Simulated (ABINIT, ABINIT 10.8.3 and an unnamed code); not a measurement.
**CdF2 (Fm-3m): Bethe-Salpeter spectra with ABINIT**

How far does the k mesh set the exciton binding of CdF2 (Fm-3m)?

Main program and level: ABINIT 10.8.3 and the unnamed code; PBE and many-body steps on it, plane waves.

### 1. Set-up

Symmetry: Fm-3m, No. 225, cubic system. The conventional cell has a = 5.388 Å, b = 5.388 Å, c = 5.388 Å, α = 90.00°, β = 90.00°, γ = 90.00°. Nearest to Cd lie 8 F at 2.33 Å. Nearest to F lie 4 Cd at 2.33 Å. Farther neighbours and most contacts between anions are not listed.

As a file:

```cif
data_structure
_symmetry_space_group_name_H-M 'Fm-3m'
_symmetry_Int_Tables_number 225
_cell_length_a 5.3880
_cell_length_b 5.3880
_cell_length_c 5.3880
_cell_angle_alpha 90.000
_cell_angle_beta 90.000
_cell_angle_gamma 90.000
_cell_volume 156.42
loop_
_atom_site_label
_atom_site_type_symbol
_atom_site_symmetry_multiplicity
_atom_site_Wyckoff_symbol
_atom_site_fract_x
_atom_site_fract_y
_atom_site_fract_z
_atom_site_occupancy
Cd1 Cd 4 a 0.00000 0.00000 0.00000 1
F1 F 8 c 0.25000 0.75000 0.75000 1
```

The cell and positions come from the Crystallography Open Database and are kept as given unless a step says otherwise.

### 2. Empty states on the mesh, 4×4×4 mesh, 56 bands

This step: ABINIT 10.8.3; DFT, PBE, plane waves, norm-conserving pseudopotentials.

The sums over transitions need many empty states on a uniform mesh; this step solves for them.

Input file run.abi:

```
acell 3*1.0 Angstrom
rprim 
  0.000000000000 2.694000000000 2.694000000000
  2.694000000000 -0.000000000000 2.694000000000
  2.694000000000 2.694000000000 -0.000000000000
ntypat 2
znucl 48 9
natom 3
typat 1 2 2
xred 
  0.000000000000 0.000000000000 0.000000000000
  0.250000000000 0.250000000000 0.250000000000
  0.750000000000 0.750000000000 0.750000000000
pp_dirpath "pseudos"
pseudos "Cd.upf, F.upf"
ecut 47
ngkpt 4 4 4
nshiftk 1
shiftk 0 0 0
kptopt 1
chksymbreak 0
iscf -2
irdden 1
istwfk *1
nband 56
nbdbuf 4
tolwfr 1e-09
nstep 60
prtvol 0
indata_prefix "in"
outdata_prefix "out"
tmpdata_prefix "tmp"
```

Run with:

```console
$ OMP_NUM_THREADS=1 mpirun -n 4 abinit run.abi > log
```

Numbers of over 12 decimals in the logs are rounded to 6 here.

Output:

```text
.Version 10.8.3 of ABINIT. v10.8.2 released Aug 2026.

 Symmetries : space group Fm -3 m (#225); Bravais cF (face-center cubic)
[... echo of the input left out ...]
== DATASET  1 ==================================================================
-   mpi_nproc: 4, omp_nthreads: 1 (-1 if OMP is not activated)

--- !DatasetInfo
iteration_state: {dtset: 1, }
dimensions: {natom: 3, nkpt: 8, mband: 56, nsppol: 1, nspinor: 1, nspden: 1, mpw: 4092, }
cutoff_energies: {ecut:  47.0, pawecutdg:  -1.0, }
[...]
1.72280    1.72280    1.72280    1.85308    1.85308    1.98185    1.98185    1.98185
   2.00752    2.01086    2.01086    2.01086    2.02749    2.02749    2.02749    2.11808
 prteigrs : prtvol=0 or 1, do not print more k-points.

== END DATASET(S) ==============================================================
================================================================================

 -outvars: echo values of variables after computation  --------
            nband          56
             nkpt           8
          spgroup         225
 [... the other variables as echoed above ...]

 Calculation completed.
```

The job ended after 13 s (4 MPI ranks of Arm Neoverse V1, shared host; peak memory 0.32 GiB; 52 s of CPU time).

This step gave:

* gap: 3.124 eV
* k of the valence top: -0.25, 0.5, 0.25
* k of the conduction bottom: 0, 0, 0
* least direct gap: 3.620 eV
* k points computed: 8
* lowest point of the top converged band, above the valence top: 50.3958 eV

On this mesh the gap is 3.124 eV.

The density comes from a self-consistent run that is not shown.

### 3. Screening, 4×4×4 mesh, 52 bands, screening to 119.7 eV

The RPA dielectric matrix is built and inverted for each q.

This step: RPA screening on PBE, plane waves, norm-conserving pseudopotentials.

Changes to run.abi since step 2:

```diff
@@ -21,10 +21,11 @@
 chksymbreak 0
-iscf -2
-irdden 1
 istwfk *1
-nband 56
-nbdbuf 4
-tolwfr 1e-09
-nstep 60
-prtvol 0
+occopt 1
+irdwfk 1
+optdriver 3
+nband 52
+ecuteps 4.4
+inclvkb 2
+awtr 1
+symchi 1
 indata_prefix "in"
```

Output:

```text
.Version 10.8.3 of ABINIT. v10.8.2 released Aug 2026.

 Symmetries : space group Fm -3 m (#225); Bravais cF (face-center cubic)
[... echo of the input left out ...]
== DATASET  1 ==================================================================
-   mpi_nproc: 4, omp_nthreads: 1 (-1 if OMP is not activated)

--- !DatasetInfo
iteration_state: {dtset: 1, }
dimensions: {natom: 3, nkpt: 8, mband: 52, nsppol: 1, nspinor: 1, nspden: 1, mpw: 4092, }
cutoff_energies: {ecut:  47.0, pawecutdg:  -1.0, }
[...]
--------------------------------------------------------------------------------
[... chi0 elements left out ...]
 For q-point:  0.000010 0.000020 0.000030
  dielectric constant =   2.7510
  dielectric constant without local fields =   2.8576

  Average fulfillment of the sum rule on Im[epsilon] for q-point    1 :     32.03  [%]
[... wings left out ...]
  q-point number  2        q = ( 0.250000, 0.000000, 0.000000) [r.l.u.]
--------------------------------------------------------------------------------
[... chi0 elements left out ...]
  Average fulfillment of the sum rule on Im[epsilon] for q-point    2 :     49.24  [%]

 [... 6 further q-points ...]
```

Run time: 15 s. Hardware: 4 MPI ranks; peak memory 0.79 GiB; 60 s of CPU time.

This step gave:

| Item | Value |
| --- | --- |
| ε∞ with local fields, on this mesh, along the program's q direction | 2.751 |
| the same without local fields | 2.858 |
| plasma frequency | 34.62 eV |
| plane waves in the screening matrix | 113 |

Local fields lower ε∞ by 4 %. On a Γ-centred mesh this coarse the value itself is usually too large, while a short band sum pulls it down.

### 4. Self-energy, 4×4×4 mesh, 52 bands, screening to 119.7 eV

The self-energy is evaluated for the states that the input lists, and the levels follow from it, in one-shot runs by the linearised quasiparticle equation.

This step: G0W0 on PBE, plane waves, norm-conserving pseudopotentials.

Changes to run.abi since step 3:

```diff
@@ -24,8 +24,17 @@
 irdwfk 1
-optdriver 3
+optdriver 4
 nband 52
+gwcalctyp 0
+ecutsigx 47
+symsigma 1
+nkptgw 2
+kptgw 
+  -0.2500000000 0.5000000000 0.2500000000
+  0.0000000000 0.0000000000 0.0000000000
+bdgw 
+  16 19
+  15 21
 ecuteps 4.4
-inclvkb 2
-awtr 1
-symchi 1
+irdscr 1
+ppmodel 1
 indata_prefix "in"
```

Output:

```text
.Version 10.8.3 of ABINIT. v10.8.2 released Aug 2026.

 Symmetries : space group Fm -3 m (#225); Bravais cF (face-center cubic)
[... echo of the input left out ...]
== DATASET  1 ==================================================================
-   mpi_nproc: 4, omp_nthreads: 1 (-1 if OMP is not activated)

--- !DatasetInfo
iteration_state: {dtset: 1, }
dimensions: {natom: 3, nkpt: 8, mband: 52, nsppol: 1, nspinor: 1, nspden: 1, mpw: 4092, }
cutoff_energies: {ecut:  47.0, pawecutdg:  -1.0, }
[...]
Band     E0 <VxcDFT>   SigX SigC(E0)      Z dSigC/dE  Sig(E)    E-E0       E
[...]
20  15.876 -10.202  -4.669  -3.794   0.877  -0.140  -8.677   1.526  17.401
       21  15.876 -10.202  -4.669  -3.794   0.877  -0.140  -8.677   1.526  17.401

== END DATASET(S) ==============================================================
================================================================================

 -outvars: echo values of variables after computation  --------
           etotal      0.0000000000E+00
            nband          52
             nkpt           8
          spgroup         225
 [... the other variables as echoed above ...]

 Calculation completed.
```

It took 4.9 s on 4 MPI ranks; peak memory 0.88 GiB; 19 s of CPU time.

This step gave:

- G0W0 gap on the points computed: 5.431 eV
- starting gap on the mesh: 3.124 eV
- k of the valence top: -0.25, 0.5, 0.25
- k of the conduction bottom: 0, 0, 0
- least direct G0W0 gap on the computed points: 6.183 eV

The gap on the mesh goes from 3.12 eV to 5.43 eV, a correction of +2.31 eV.

The gap opens by 2.307 eV; the next steps shift the empty bands rigidly by 2.307 eV. The least direct G0W0 gap is 6.183 eV, so this shift leaves the direct transitions −0.26 eV off.

### 5. Excitons

Light makes an electron and a hole together. The Bethe-Salpeter equation adds their screened attraction and their exchange, in a window of bands around the gap.

This step: Bethe-Salpeter equation on PBE with a scissors shift, plane waves, norm-conserving pseudopotentials.

Changes to run.abi since step 4:

```diff
@@ -24,17 +24,17 @@
 irdwfk 1
-optdriver 4
-nband 52
-gwcalctyp 0
-ecutsigx 47
-symsigma 1
-nkptgw 2
-kptgw 
-  -0.2500000000 0.5000000000 0.2500000000
-  0.0000000000 0.0000000000 0.0000000000
-bdgw 
-  16 19
-  15 21
-ecuteps 4.4
+optdriver 99
+bs_calctype 1
+mbpt_sciss 2.307 eV
+bs_loband 8
+nband 19
+bs_exchange_term 1
+bs_coulomb_term 11
+bs_coupling 0
+bs_algorithm 1
+bs_freq_mesh 0 12 0.1 eV
+zcut 0.15 eV
+ecuteps 4
+ecutwfn 23.5
+inclvkb 2
 irdscr 1
-ppmodel 1
 indata_prefix "in"
```

Output:

```text
.Version 10.8.3 of ABINIT. v10.8.2 released Aug 2026.

 Symmetries : space group Fm -3 m (#225); Bravais cF (face-center cubic)
[... echo of the input left out ...]
== DATASET  1 ==================================================================
-   mpi_nproc: 4, omp_nthreads: 1 (-1 if OMP is not activated)

--- !DatasetInfo
iteration_state: {dtset: 1, }
dimensions: {natom: 3, nkpt: 8, mband: 19, nsppol: 1, nspinor: 1, nspden: 1, mpw: 1459, }
cutoff_energies: {ecut:  23.5, pawecutdg:  -1.0, }
electrons: {nelect:   3.40000000E+01, charge:   0.00000000E+00, occopt:   1.00000000E+00, tsmear:   1.00000000E-02, }

 Exciton: Calculation of dielectric properties by solving the Bethe-Salpeter equation
 in frequency domain and reciprocal space on a transitions basis set.
 Based on a program developed by L. Reining, V. Olevano, F. Sottile,
 S. Albrecht, and G. Onida. Incorporated in ABINIT by M. Giantomassi.

.Using double precision arithmetic ; gwpc =  8

[... cell and pseudopotentials left out ...]
--------------------------------------------------------------------------------

 ==== K-mesh for the wavefunctions ====
 Number of points in the irreducible wedge :     8
[... list of points left out ...]
 Together with 48 symmetry operations and time-reversal symmetry
 yields    64 points in the full Brillouin Zone.

 ==== Q-mesh for the screening function ====
 Number of points in the irreducible wedge :     8
[... list of points left out ...]
 Together with 48 symmetry operations and time-reversal symmetry
 yields    64 points in the full Brillouin Zone.

 vcoul_init : cutoff-mode = AUXILIARY_FUNCTION
 q-points for optical limit:   1
     1)      0.000010    0.000020    0.000030
 setmesh: FFT mesh size selected  =    24x   24x   24
          total number of points  =        13824

 ==== Fundamental parameters for the solution of the Bethe-Salpeter equation: ====
 Algorithm: Direct diagonalization.
 Dimension of the v, W matrices,  npweps  = 113
 Cutoff for the wavefunctions,    npwwfn  = 1459
 Number of k-points in the IBZ,   nkibz   = 8
 Highest empty band included,     nband   = 19
 === Spin UP ===
 Number of resonant transitions          1280
 Lowest occupied state                   8
 Highest occupied state                  17
 Lowest unoccupied state                 18
 Highest unoccupied state                19
 Minimum frequency [eV]           Emin    =   0.00
 Maximum frequency [eV]           Emax    =  12.00
 Frequency step [eV]              dE      =   0.10
 Lorentzian broadening [eV]       eta     =   0.15
 RPA L0 with KS energies and KS wavefunctions
 Scissors operator energy [eV] =          2.31
 Local fields effects (v term) included
 Excitonic effects (W term) included
 Full W_GG' included
 W is read from an external SCR file
 Resonant-only calculation (Hermitian case)

 Calculating epsilon_Macro(q-->0,w), along the following directions:
 q = (  0.935591  0.000000  0.000000) [r.l.u.]
 q = (  0.000000  0.935591  0.000000) [r.l.u.]
 q = (  0.000000  0.000000  0.935591) [r.l.u.]
 q = (  0.000000  0.810245  0.810245) [r.l.u.]
 q = (  0.810245  0.000000  0.810245) [r.l.u.]
 q = (  0.810245  0.810245  0.000000) [r.l.u.]
 Number of electrons calculated from density =   33.9745; Expected =   34.0000
 average of density, n =  0.128746
 r_s =    1.2285
 omega_plasma =   34.6117 [eV]

. Writing resonant excitonic Hamiltonian on file out_BSR; file size=   0.01 [Gb].
 Direct diagonalization of the resonant excitonic Hamiltonian, Matrix size= 1280
. Using LAPACK sequential version.
 Excitonic eigenvalues in eV up to n=   32
   4.77809   4.77894   4.77980   5.26880   5.26952   5.26959   6.24152   6.25071
   6.25595   6.48390   6.48516   6.48769   6.61485   6.61794   6.63685   6.64328
   6.64468   6.64533   6.64696   6.64771   6.67935   6.68002   6.89043   6.89198
   6.89251   6.90402   6.90419   6.90804   6.90836   6.91164   6.91281   6.93430

 First excitonic eigenvalue=    4.78 [eV]
 Last  excitonic eigenvalue=   19.58 [eV]

 GW  direct gap       5.93  0.00 [eV]
 EXC direct gap       4.78  0.00 [eV]
 EXC binding energy   1.15  0.00 [eV]

 Excitonic eigenvalues up to the GW energy gap [eV]
  1 (  4.78  0.00)
  2 (  4.78  0.00)
  3 (  4.78  0.00)
  4 (  5.27  0.00)
  5 (  5.27  0.00)
  6 (  5.27  0.00)

 Macroscopic dielectric function:
 omega [eV] <KS_RPA_nlf>  <GW_RPA_nlf>  <BSE>
   0.0000   1.9973   0.0000   1.7630   0.0000   1.9542   0.0000
   0.1000   1.9976   0.0006   1.7630   0.0002   1.9544   0.0005
   0.2000   1.9982   0.0013   1.7633   0.0005   1.9549   0.0011
   0.3000   1.9993   0.0019   1.7637   0.0007   1.9558   0.0016
   0.4000   2.0008   0.0026   1.7643   0.0010   1.9570   0.0021
   0.5000   2.0027   0.0033   1.7650   0.0012   1.9586   0.0027
   0.6000   2.0051   0.0039   1.7659   0.0015   1.9606   0.0032
   0.7000   2.0079   0.0046   1.7670   0.0017   1.9629   0.0038
   0.8000   2.0113   0.0053   1.7682   0.0020   1.9656   0.0043
   0.9000   2.0151   0.0061   1.7696   0.0022   1.9687   0.0049

 Writing KS-RPA macroscopic dielectric function without local fields to file: out_RPA_NLF_MDF
 Writing GW-RPA macroscopic dielectric function without local fields to file: out_GW_NLF_MDF
 Writing EXC Macroscopic dielectric function to file: out_EXC_MDF

== END DATASET(S) ==============================================================
================================================================================

 -outvars: echo values of variables after computation  --------
           etotal      0.0000000000E+00
            nband          19
             nkpt           8
          spgroup         225
 [... the other variables as echoed above ...]

 Calculation completed.
```

The job ended after 52 s (4 MPI ranks; peak memory 0.4 GiB).

This step gave:

| Property | Result |
| --- | --- |
| direct gap of the transition levels | 5.927 eV |
| transitions in the window | 1280 |
| first strong exciton (over a fiftieth of the strongest listed) | 5.269 eV |
| lowest state | 4.778 eV |
| binding of the lowest state below the direct gap | 1.148 eV |
| Coulomb term of one mesh cell | 1.095 eV |

The binding is 1.0 times the screened Coulomb term of one mesh cell (1.09 eV), so it is not shown settled.

The lowest state lies at 4.778 eV, 1.148 eV under the direct gap.

Lines within 3 meV are set at the lowest of them, and the highest group, which the list may cut short, is left out. Lines of the exciton spectrum (strongest = 100):

```csv
position (eV),lines merged,"oscillator strength, relative"
4.778,3,0.0
5.269,3,81
6.242,1,0.2
6.251,1,0.0
6.256,1,0.0
6.484,3,100
6.615,1,0.0
6.618,1,0.0
6.637,1,0.0
```

The ε₂ has structure finer than the step of the table below, so its rows give means over 0.5 eV, whole bins alone (the curve runs from 0 to 11.9 eV). Peaks (eV: height): BSE 5.30: 3.32, 6.50: 4.30, 7.40: 2.00, 8.30: 1.29, 9.50: 2.10, 10.80: 3.01; no electron-hole interaction 6.40: 1.52, 7.90: 2.66, 8.70: 1.99, 9.50: 1.98, 10.00: 1.30, 10.80: 2.10; Kohn-Sham, no shift 5.60: 2.69, 6.30: 2.01, 7.10: 1.97, 8.40: 2.09, 9.70: 3.61, 10.20: 2.03, 11.00: 2.00.

Mean over the three Cartesian directions of q; broadening 0.15 eV; transition window only. Limits: finite bands, cutoff and mesh; d shell near the gap, gap tends to lie low; no spin-orbit coupling; coarse k mesh; exciton not shown settled in the k mesh. ε₂ against photon energy; means over each step:

| photon energy (eV) | BSE | no electron-hole interaction | Kohn-Sham, no shift |
| --- | --- | --- | --- |
| 0.5 | 0.00268 | 0.00122 | 0.00326 |
| 1.0 | 0.00556 | 0.0025 | 0.00691 |
| 1.5 | 0.00892 | 0.00390 | 0.0114 |
| 2.0 | 0.0131 | 0.00549 | 0.0176 |
| 2.5 | 0.0189 | 0.00738 | 0.0278 |
| 3.0 | 0.0275 | 0.00972 | 0.0497 |
| 3.5 | 0.0424 | 0.0128 | 0.138 |
| 4.0 | 0.0741 | 0.0172 | 0.885 |
| 4.5 | 0.178 | 0.0241 | 0.356 |
| 5.0 | 1.25 | 0.0368 | 0.374 |
| 5.5 | 1.52 | 0.0700 | 1.90 |
| 6.0 | 0.703 | 0.299 | 1.17 |
| 6.5 | 2.75 | 0.899 | 1.27 |
| 7.0 | 1.17 | 0.247 | 1.27 |
| 7.5 | 1.36 | 0.781 | 1.11 |
| 8.0 | 0.732 | 1.92 | 0.875 |
| 8.5 | 0.883 | 1.35 | 1.62 |
| 9.0 | 0.896 | 0.862 | 0.900 |
| 9.5 | 1.63 | 1.43 | 2.13 |
| 10.0 | 0.747 | 1.02 | 2.11 |
| 10.5 | 1.56 | 1.20 | 1.44 |
| 11.0 | 2.18 | 1.27 | 1.56 |
| 11.5 | 1.15 | 1.02 | 0.700 |

### 6. Triplet (no exchange term)

Changes to run.abi since step 5:

```diff
@@ -27,5 +27,5 @@
 mbpt_sciss 2.307 eV
-bs_loband 8
+bs_loband 12
 nband 19
-bs_exchange_term 1
+bs_exchange_term 0
 bs_coulomb_term 11
@@ -33,3 +33,3 @@
 bs_algorithm 1
-bs_freq_mesh 0 12 0.1 eV
+bs_freq_mesh 0 10 0.1 eV
 zcut 0.15 eV
```

Output:

```text
.Version 10.8.3 of ABINIT. v10.8.2 released Aug 2026.

 Symmetries : space group Fm -3 m (#225); Bravais cF (face-center cubic)
[... echo of the input left out ...]
== DATASET  1 ==================================================================
-   mpi_nproc: 4, omp_nthreads: 1 (-1 if OMP is not activated)

--- !DatasetInfo
iteration_state: {dtset: 1, }
dimensions: {natom: 3, nkpt: 8, mband: 19, nsppol: 1, nspinor: 1, nspden: 1, mpw: 1459, }
cutoff_energies: {ecut:  23.5, pawecutdg:  -1.0, }
electrons: {nelect:   3.40000000E+01, charge:   0.00000000E+00, occopt:   1.00000000E+00, tsmear:   1.00000000E-02, }

 Exciton: Calculation of dielectric properties by solving the Bethe-Salpeter equation
 in frequency domain and reciprocal space on a transitions basis set.
 Based on a program developed by L. Reining, V. Olevano, F. Sottile,
 S. Albrecht, and G. Onida. Incorporated in ABINIT by M. Giantomassi.

.Using double precision arithmetic ; gwpc =  8

[... cell and pseudopotentials left out ...]
--------------------------------------------------------------------------------

 ==== K-mesh for the wavefunctions ====
 Number of points in the irreducible wedge :     8
[... list of points left out ...]
 Together with 48 symmetry operations and time-reversal symmetry
 yields    64 points in the full Brillouin Zone.

 ==== Q-mesh for the screening function ====
 Number of points in the irreducible wedge :     8
[... list of points left out ...]
 Together with 48 symmetry operations and time-reversal symmetry
 yields    64 points in the full Brillouin Zone.

 vcoul_init : cutoff-mode = AUXILIARY_FUNCTION
 q-points for optical limit:   1
     1)      0.000010    0.000020    0.000030
 setmesh: FFT mesh size selected  =    24x   24x   24
[...]
average of density, n =  0.128746
 r_s =    1.2285
 omega_plasma =   34.6117 [eV]

. Writing resonant excitonic Hamiltonian on file out_BSR; file size=   0.00 [Gb].
 Direct diagonalization of the resonant excitonic Hamiltonian, Matrix size= 768
. Using LAPACK sequential version.
 Excitonic eigenvalues in eV up to n=   32
   4.77094   4.77240   4.77314   5.25151   5.25219   5.25248   6.23279   6.24482
   6.24927   6.45170   6.45323   6.45604   6.60627   6.60992   6.63752   6.64340
   6.64497   6.64542   6.64732   6.64770   6.67674   6.67758   6.88498   6.88673
   6.88737   6.90133   6.90161   6.90472   6.90871   6.91131   6.91213   6.93440

 First excitonic eigenvalue=    4.77 [eV]
 Last  excitonic eigenvalue=   16.26 [eV]

 GW  direct gap       5.93  0.00 [eV]
 EXC direct gap       4.77  0.00 [eV]
 EXC binding energy   1.16  0.00 [eV]

 Excitonic eigenvalues up to the GW energy gap [eV]
  1 (  4.77  0.00)
  2 (  4.77  0.00)
  3 (  4.77  0.00)
  4 (  5.25  0.00)
  5 (  5.25  0.00)
  6 (  5.25  0.00)

 Macroscopic dielectric function:
 omega [eV] <KS_RPA_nlf>  <GW_RPA_nlf>  <BSE>
   0.0000   1.9529   0.0000   1.7249   0.0000   1.9200   0.0000
   0.1000   1.9531   0.0006   1.7250   0.0002   1.9201   0.0005
   0.2000   1.9537   0.0013   1.7252   0.0005   1.9207   0.0011
[...]
0.8000   1.9666   0.0053   1.7300   0.0019   1.9315   0.0044
   0.9000   1.9704   0.0060   1.7314   0.0022   1.9347   0.0050

 Writing KS-RPA macroscopic dielectric function without local fields to file: out_RPA_NLF_MDF
 Writing GW-RPA macroscopic dielectric function without local fields to file: out_GW_NLF_MDF
 Writing EXC Macroscopic dielectric function to file: out_EXC_MDF

== END DATASET(S) ==============================================================
================================================================================

 -outvars: echo values of variables after computation  --------
           etotal      0.0000000000E+00
            nband          19
             nkpt           8
          spgroup         225
 [... the other variables as echoed above ...]

 Calculation completed.
```

It took 19 s on 4 MPI ranks; peak memory 0.36 GiB; 76 s of CPU time.

The lowest triplet lies at 4.771 eV; without spin-orbit coupling triplets are dark, so no spectrum is read.

(Continued in part 2 of 3.)

[Paths, hosts, dates, memory and timing lines, banners, echoed tables and standing remarks are left out of the program output.]

[Logs are printed without paths, hosts, clocks, repeated set-up lines and the standing remarks that a program may print on its own settings, such as how far it seeks lower states.]

[Runs of the session that timed out or met a known fault of the program may be left out.]

[Hosts, paths, dates, database ids (printed as entryN), source tags and the programs' standing remarks are cut or masked in the printed files.]

[G0W0 gaps are taken among the corrected bands and points alone; a level outside them can change the order at an edge.]

[Where the unnamed code stands beside ABINIT at settings called matched, ABINIT's density can come from a denser mesh and the files from another edition; pairs whose starting gaps differed by over 0.03 eV were left out, so agreement reads better than it is.]
